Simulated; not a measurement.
# La_Al (+1) in a 72-atom cell of AlN (P6_3mc), part 2 of 2

Aim: the structure, spin and electronic states of La_Al in AlN (P6_3mc) with charge +1. The model is a cell of 72 host atoms with 1 Al taken out and 1 La put in.

Plane-wave PAW DFT, r2SCAN; relaxation and single points of a defect supercell at fixed charge in a uniform background.

So far: Starting point; Relaxing the atoms, r2SCAN.

## 3. Single point

Level of this step: plane-wave PAW DFT, r2SCAN; single point of a charged defect supercell on the structure relaxed with r2SCAN; PAW set soft_1.

Defect states can disperse in a cell of this size, so the energy is taken again at a 2×2×2 shifted mesh, on the relaxed structure. This run also reports how far each state near the gap is spread, and the spin density at the nuclei.

The sampling is now a 2×2×2 shifted mesh.

The input, qp1_M1.point/input.yaml:

```yaml
crystal:
  checkpoint: "../qp1_M1.relax.run"
  host: checkpoint
total_charge: 1
basis:
  ecutwfc: 500
  xc_grid: 2
hamiltonian:
  xc: r2scan
  pseudopotentials: { kind: paw, paw: { folder: soft_1 } }
kpoints:
  mp_grid: { grid: [2, 2, 2], shift: [0.5, 0.5, 0.5] }
magnetization:
  spin_polarized: true
  initial_magnetization: 1
  spin_locking: { lock_magnetization: hard }
scf:
  occupations: { method: fermi_dirac, width: 0.01 }
  max_iter: 80
output:
  forces: true
  eigenvalues: true
  charged_corrections:
    epsilon: [4.49, 4.49, 4.72]
    static_epsilon: [8.15, 8.15, 9.65]
    defect_position: [0.444444, 0.555556, 0.499602]
  eigenstates: { localisation: true }
  populations: true
  efg: {}
checkpoint:
  read: "../qp1_M1.relax.run"
  write: "../qp1_M1.point.run"
  compress: false
  write_wavefunctions: false
  write_every: 100000
```

Command:

```
dft run input.yaml --threads 4 --pin off --max-ram 7536MiB --backend cpu --events-out ev --progress --plain --runs-dir out
```

Numbers of over 12 decimals in the logs are rounded to 6 here.

What it wrote:

```text
[...]
crystal.checkpoint: the structure is that of <dir>, a `relax` run, at its step 18: its result, under r2scan at a charge of 1 e; 72 atoms read, 0 with a starting moment; crystal.structure_sha256 for this input is
La: projections on atomic orbitals take those of the free atom [Kr 4d10] 4f0 5s2 5p6 5d1 6s2, of charge +0.00 (hamiltonian.pseudopotentials.projection_atoms); the dataset's partial waves leave at most 1.9e-5 of an orbital's norm unspanned inside its sphere
La: output.efg is read without spin–orbit coupling, which moves field gradients at and beside such atoms by some per cent and up to a factor of two; PAW files take it under magnetization.noncollinear and magnetization.spin_orbit
[...]
Crystal: 72 atoms, lattice volume = 748.907 Å³
Basis set: ecut = 500 eV, 18913 PW (Γ), exchange–correlation on 144×144×150 points (8 copies of the dense FFT grid, shifted against one another)
Bands: 220, of which v1, the nominal top of the filled ones, is band 148 counted from 1 (147 counted from 0)
Symmetry: 1 space group operations
[...]
k-points: 4 of 8 (time reversal used)
[...]
Stability of the state it starts from, as read at its close in the collinear treatment: not read, because the mixer in use, unlike msr1, does not test its closes by its own steps (another_mixer); its run was given moments
Starting moments: Σ|m| = 1 μB on 72 of 72 sites; this step starts from the density that it was given
[...]
SCF iter  11: F=-39154.160702 eV  HF=-39154.160702 eV  |F-HF|=5.11e-9  |Δ(HF+E_count)|=   1.08e-8  Δρ=9.98e-7 (↑7.29e-7 ↓9.98e-7)  dr2=1.77e-8  dr2_τ=1.71e-10  dr2_m=7.06e-10  M=1.000 μB ∫|m|=1.150 μB  ethr=1.67e-11  ⟨swp⟩=3.2  Hψ=4339  notcnv=0
SCF 1 converged in 11 iterations: F = -39154.160702 eV  dr2 = 1.77e-8
[...]
this state was not tested for a lower state beside it, because the mixer in use, unlike msr1, does not test its closes by its own steps (another_mixer; see scf.mixing.algorithm and scf.lower_state_search)
SCF converged after 11 iterations
Magnetization: 1.0000 μB (148.0000 up, 147.0000 down)
Absolute magnetization: 1.1513 μB (∫|ρ↑−ρ↓|, with the PAW one-centre terms)
[...]
Per-site moments (μB) at R_I (Å): [(1.695956908917382e-5, 0.773267), (0.00164322, 0.762617), (0.00068504, 0.779209), [... 69 left out ...]
Free energy (F): -39154.160702 eV
[...]
Internal energy: -39154.160702 eV  (E = F + TS)
E sigma→0 (E₀):  -39154.160702 eV
Fermi energy:    7.824203 (↑ 9.876576, ↓ 7.824201) eV
[...]
--- Forces (eV/Å), atoms counted from 1 ---
  atom   1  Al     0.01921749    -0.01825430    -0.02248282
  atom   2  Al    -0.08051921     0.01364285    -0.04685579
  [... 6 atoms left out ...]
  atom   9  Al     0.05715805    -0.02219447    -0.07244820
  atom  10  Al    -0.05090670     0.05857629     0.02452447
  atom  11  N      0.15156959    -0.25166837     0.15032996
  [... 14 atoms left out ...]
  atom  26  Al    -0.03258181     0.01413444    -0.02848020
  [... 7 atoms left out ...]
  atom  34  La    -0.20053617     0.22173204    -0.19724413
  atom  35  N      0.01623094    -0.04937569    -0.00206023
  atom  36  N     -0.04697181     0.02492405     0.02896278
  [... 3 atoms left out ...]
  atom  40  N     -0.05533247     0.00104162     0.03723877
  [... 2 atoms left out ...]
  atom  43  N      0.13573371    -0.00995201     0.08067717
  [... 29 atoms left out ...]
  max |Σ_I F_I| component: 4.74e-2 eV/Å
--- PAW observables at the nuclei: V_zz in 10²¹ V/m², potentials from the cell's mean, atoms counted from 1 ---
  [... 2 lines on atoms farther from the defect left out ...]
  atom   2  Al V_zz =    -0.910728   η = 0.7059   by run symmetry: allowed
            electrostatic potential = -1231.586380 V   contact ρ = 10108.230942 e/Å³   contact ρ_s (e/Å³): all electrons +0.022205, valence +0.017876
  [... 12 lines on atoms farther from the defect left out ...]
  atom   9  Al V_zz =    -0.898651   η = 0.5545   by run symmetry: allowed
[...]
atom  10  Al V_zz =    +1.151500   η = 0.4569   by run symmetry: allowed
[...]
atom  11  N  V_zz =    -2.300270   η = 0.2527   by run symmetry: allowed
[...]
atom  26  Al V_zz =    -1.044553   η = 0.5145   by run symmetry: allowed
[...]
atom  34  La V_zz =   -14.675753   η = 0.8844   by run symmetry: allowed
[...]
atom  35  N  V_zz =    -1.957687   η = 0.2471   by run symmetry: allowed
[...]
atom  36  N  V_zz =    +0.568240   η = 0.7201   by run symmetry: allowed
[...]
atom  40  N  V_zz =    -2.475291   η = 0.3200   by run symmetry: allowed
[...]
atom  43  N  V_zz =    +5.917704   η = 0.0447   by run symmetry: allowed
[...]
F Makov-Payne    = n/a  (the rows are of the electrons' constant alone; dft place-levels tells what screens the charge)
[...]
--- Band table (eV; the first three rows and the last of 8) ---
[...]
[... further k-points left out ...]
--- Löwdin populations: 72 sites ---
  site symbol       q [e]    m [muB]
     0     Al      1.8489    -0.0001
     1     Al      1.8593    -0.0006
  [... 6 atoms left out ...]
     8     Al      1.8513    -0.0011
     9     Al      1.8565    -0.0005
    10      N      5.8992     0.0483
  [... 14 atoms left out ...]
    25     Al      1.8583    -0.0025
  [... 7 atoms left out ...]
    33     La     10.4087     0.0973
    34      N      5.8687     0.0982
    35      N      6.0202     0.0076
  [... 3 atoms left out ...]
    39      N      5.9105     0.0629
  [... 2 atoms left out ...]
    42      N      5.7147     0.5373
  [... 29 atoms left out ...]
  spilling = 0.008075 (of n_electrons = 295.000000)
```

Run time: 3.5 min. Hardware: 4 threads of Arm Neoverse V1, shared host; peak memory 4.7 GiB.

Under r2SCAN at a 2×2×2 shifted mesh the largest force component on this structure is 0.25 eV/Å, so it isn't at rest in these settings.

States next to the filling edge at the first k-point, on the run's own zero (eigenstates.tsv). The participation number counts the atoms that a state is spread over, of 72; bands count from 0.

| spin | band | energy (eV) | occupation | participation | largest share on | share |
| --- | --- | --- | --- | --- | --- | --- |
| down | 141 | 6.923 | 1.00 | 40.9 | N7 | 0.05 |
| down | 142 | 6.939 | 1.00 | 39.1 | N28 | 0.05 |
| down | 143 | 7.048 | 1.00 | 42.9 | N11 | 0.04 |
| down | 144 | 7.233 | 1.00 | 12.3 | N35 | 0.19 |
| down | 145 | 7.489 | 1.00 | 8.0 | N40 | 0.31 |
| down | 146 | 7.583 | 1.00 | 9.0 | N11 | 0.24 |
| down | 147 | 8.127 | 0.00 | 4.5 | N43 | 0.44 |
| down | 148 | 12.486 | 0.00 | 3.9 | La34 | 0.50 |
| down | 149 | 12.621 | 0.00 | 3.7 | La34 | 0.51 |
| down | 150 | 12.720 | 0.00 | 3.4 | La34 | 0.54 |
| down | 151 | 12.875 | 0.00 | 6.7 | La34 | 0.37 |
| up | 142 | 6.915 | 1.00 | 39.0 | N7 | 0.05 |
| up | 143 | 6.934 | 1.00 | 41.7 | N28 | 0.04 |
| up | 144 | 7.045 | 1.00 | 42.0 | N11 | 0.05 |
| up | 145 | 7.231 | 1.00 | 9.6 | N11 | 0.22 |
| up | 146 | 7.434 | 1.00 | 10.4 | N11 | 0.19 |
| up | 147 | 7.502 | 1.00 | 9.0 | N40 | 0.27 |
| up | 148 | 12.437 | 0.00 | 3.9 | La34 | 0.50 |
| up | 149 | 12.573 | 0.00 | 3.6 | La34 | 0.52 |
| up | 150 | 12.675 | 0.00 | 3.1 | La34 | 0.57 |
| up | 151 | 12.837 | 0.00 | 7.2 | La34 | 0.35 |
| up | 152 | 12.943 | 0.00 | 7.8 | La34 | 0.33 |

Under r2SCAN at the first k-point of a 2×2×2 shifted mesh, the highest filled state is spin down, spread over 9 of 72 atoms, and the lowest empty one, 0.54 eV above it, is spin down, spread over 4 of 72 atoms.

Löwdin populations of the atoms near the centre, and their excess over far atoms of the same element, which can also hold differences between inequivalent host sites (the log counts sites from 0):

| atom | distance from the centre (Å) | electrons | excess |
| --- | --- | --- | --- |
| La34 | 0.17 | 10.409 | - |
| N11 | 2.12 | 5.899 | -0.167 |
| N35 | 2.20 | 5.869 | -0.197 |
| N40 | 2.28 | 5.910 | -0.156 |
| N43 | 2.40 | 5.715 | -0.351 |
| N36 | 3.01 | 6.020 | -0.046 |
| Al2 | 3.12 | 1.859 | 0.009 |
| Al10 | 3.14 | 1.856 | 0.006 |

The largest moments in the atoms' spheres: N43 0.41, N35 0.07, N27 0.06, La34 0.05, N51 0.05, N40 0.05 μB.

Contact couplings A = (2/3) μ0 ge μB gN μN ρs / (2S h), for each element's most abundant magnetic isotope:

| atom | isotope | distance from the centre (Å) | contact spin density (e/Å³) | A (MHz) |
| --- | --- | --- | --- | --- |
| N43 | 14N | 2.40 | 0.563 | 26.9 |
| Al42 | 27Al | 3.22 | -0.117 | -20.2 |
| Al66 | 27Al | 3.23 | -0.117 | -20.2 |
| Al41 | 27Al | 3.27 | -0.0840 | -14.5 |
| N35 | 14N | 2.20 | 0.0847 | 4.1 |
| Al2 | 27Al | 3.12 | 0.0222 | 3.8 |
| Al26 | 27Al | 3.16 | 0.0218 | 3.8 |
| N27 | 14N | 4.78 | 0.0729 | 3.5 |
| Al50 | 27Al | 5.37 | -0.0175 | -3.0 |
| Al58 | 27Al | 3.18 | -0.0172 | -3.0 |

From the caveats of place-levels on the r2SCAN run of this state at a 2×2×2 shifted mesh, each cut to its opening words:

- charge +1 (1 μB): it parts from the run at its places by a charge that spreads by about 1.9 Å along one vector (1.4 Å or more is wide), by its potential at epsilon [4.49, 4.49, [...]
- charge +1 (1 μB): its alignment with the host at atomic sites is doubtful: the mean over the far sites moves by -0.0568 eV from their farther parts to their nearer, more than [...]
- charge +1 (1 μB): its displacements don't fall off away from the defect: farther atoms stand 0.028 Å off the host's places
- charge +1 (1 μB): flagged: stability check not made

## 4. Results

* charge: +1
* total moment: 1.00 μB, locked in the input
* energy gained in the first finished relaxation of this state as set up: 9.29 eV, from the randomly displaced start
* largest displacement from the ideal sites: 0.51 Å
* neighbours of La34: N 2.22, N 2.25, N 2.25, N 2.29, N 3.02, Al 3.07, Al 3.11, Al 3.12, Al 3.12 Å
* move of La34 off its site: 0.17 Å
* highest filled state at the first k-point: spin down, spread over 9 of 72 atoms
* lowest empty state at the first k-point: 0.54 eV above it, spin down, spread over 4 of 72 atoms
* largest moment in an atom's sphere: 0.41 μB on N43

In words: At charge +1 the cell relaxes by 9.29 eV from its start (a figure that depends in part on that start) in its first finished relaxation; after the last one (r2SCAN) atoms stand up to 0.51 Å from the ideal sites; at the first k-point the highest filled state is spread over 9 of 72 atoms and the lowest empty one lies 0.54 eV above it. place-levels (r2SCAN) holds charge +1 at 1 μB, and puts (+1/0) at 0.32 eV above the valence top, with a gap of 4.88 eV. The energy fell by 9.286 eV from the randomly displaced start; against the sites as typed, N43 ends farthest off, by 0.51 Å, once the mean shift is taken out. Against a neutral run at the same places, place-levels reads the difference in charge as wide (1.91 Å where it is widest against the cell, wide from 1.40 Å); the carrier so read can be that of either run. Keep in mind: r2SCAN makes the gap too small and tends to spread out bound carriers; spin–orbit coupling, which can matter with heavy atoms, is left out; force components of up to 0.25 eV/Å remain in a run at the final settings.

[Logs are printed without paths, hosts, clocks, repeated set-up lines and the standing remarks that a program may print on its own settings, such as how far it seeks lower states.]

[Hosts, paths, dates, database ids (printed as entryN), source tags and the programs' standing remarks are cut or masked in the printed files.]

[A defect's name tells the site on which it was built; relaxed atoms can leave that site.]

[For some hosts the program warned that the k-mesh of the response run may be too coarse for force constants and the static dielectric constant; such warnings are not shown here.]
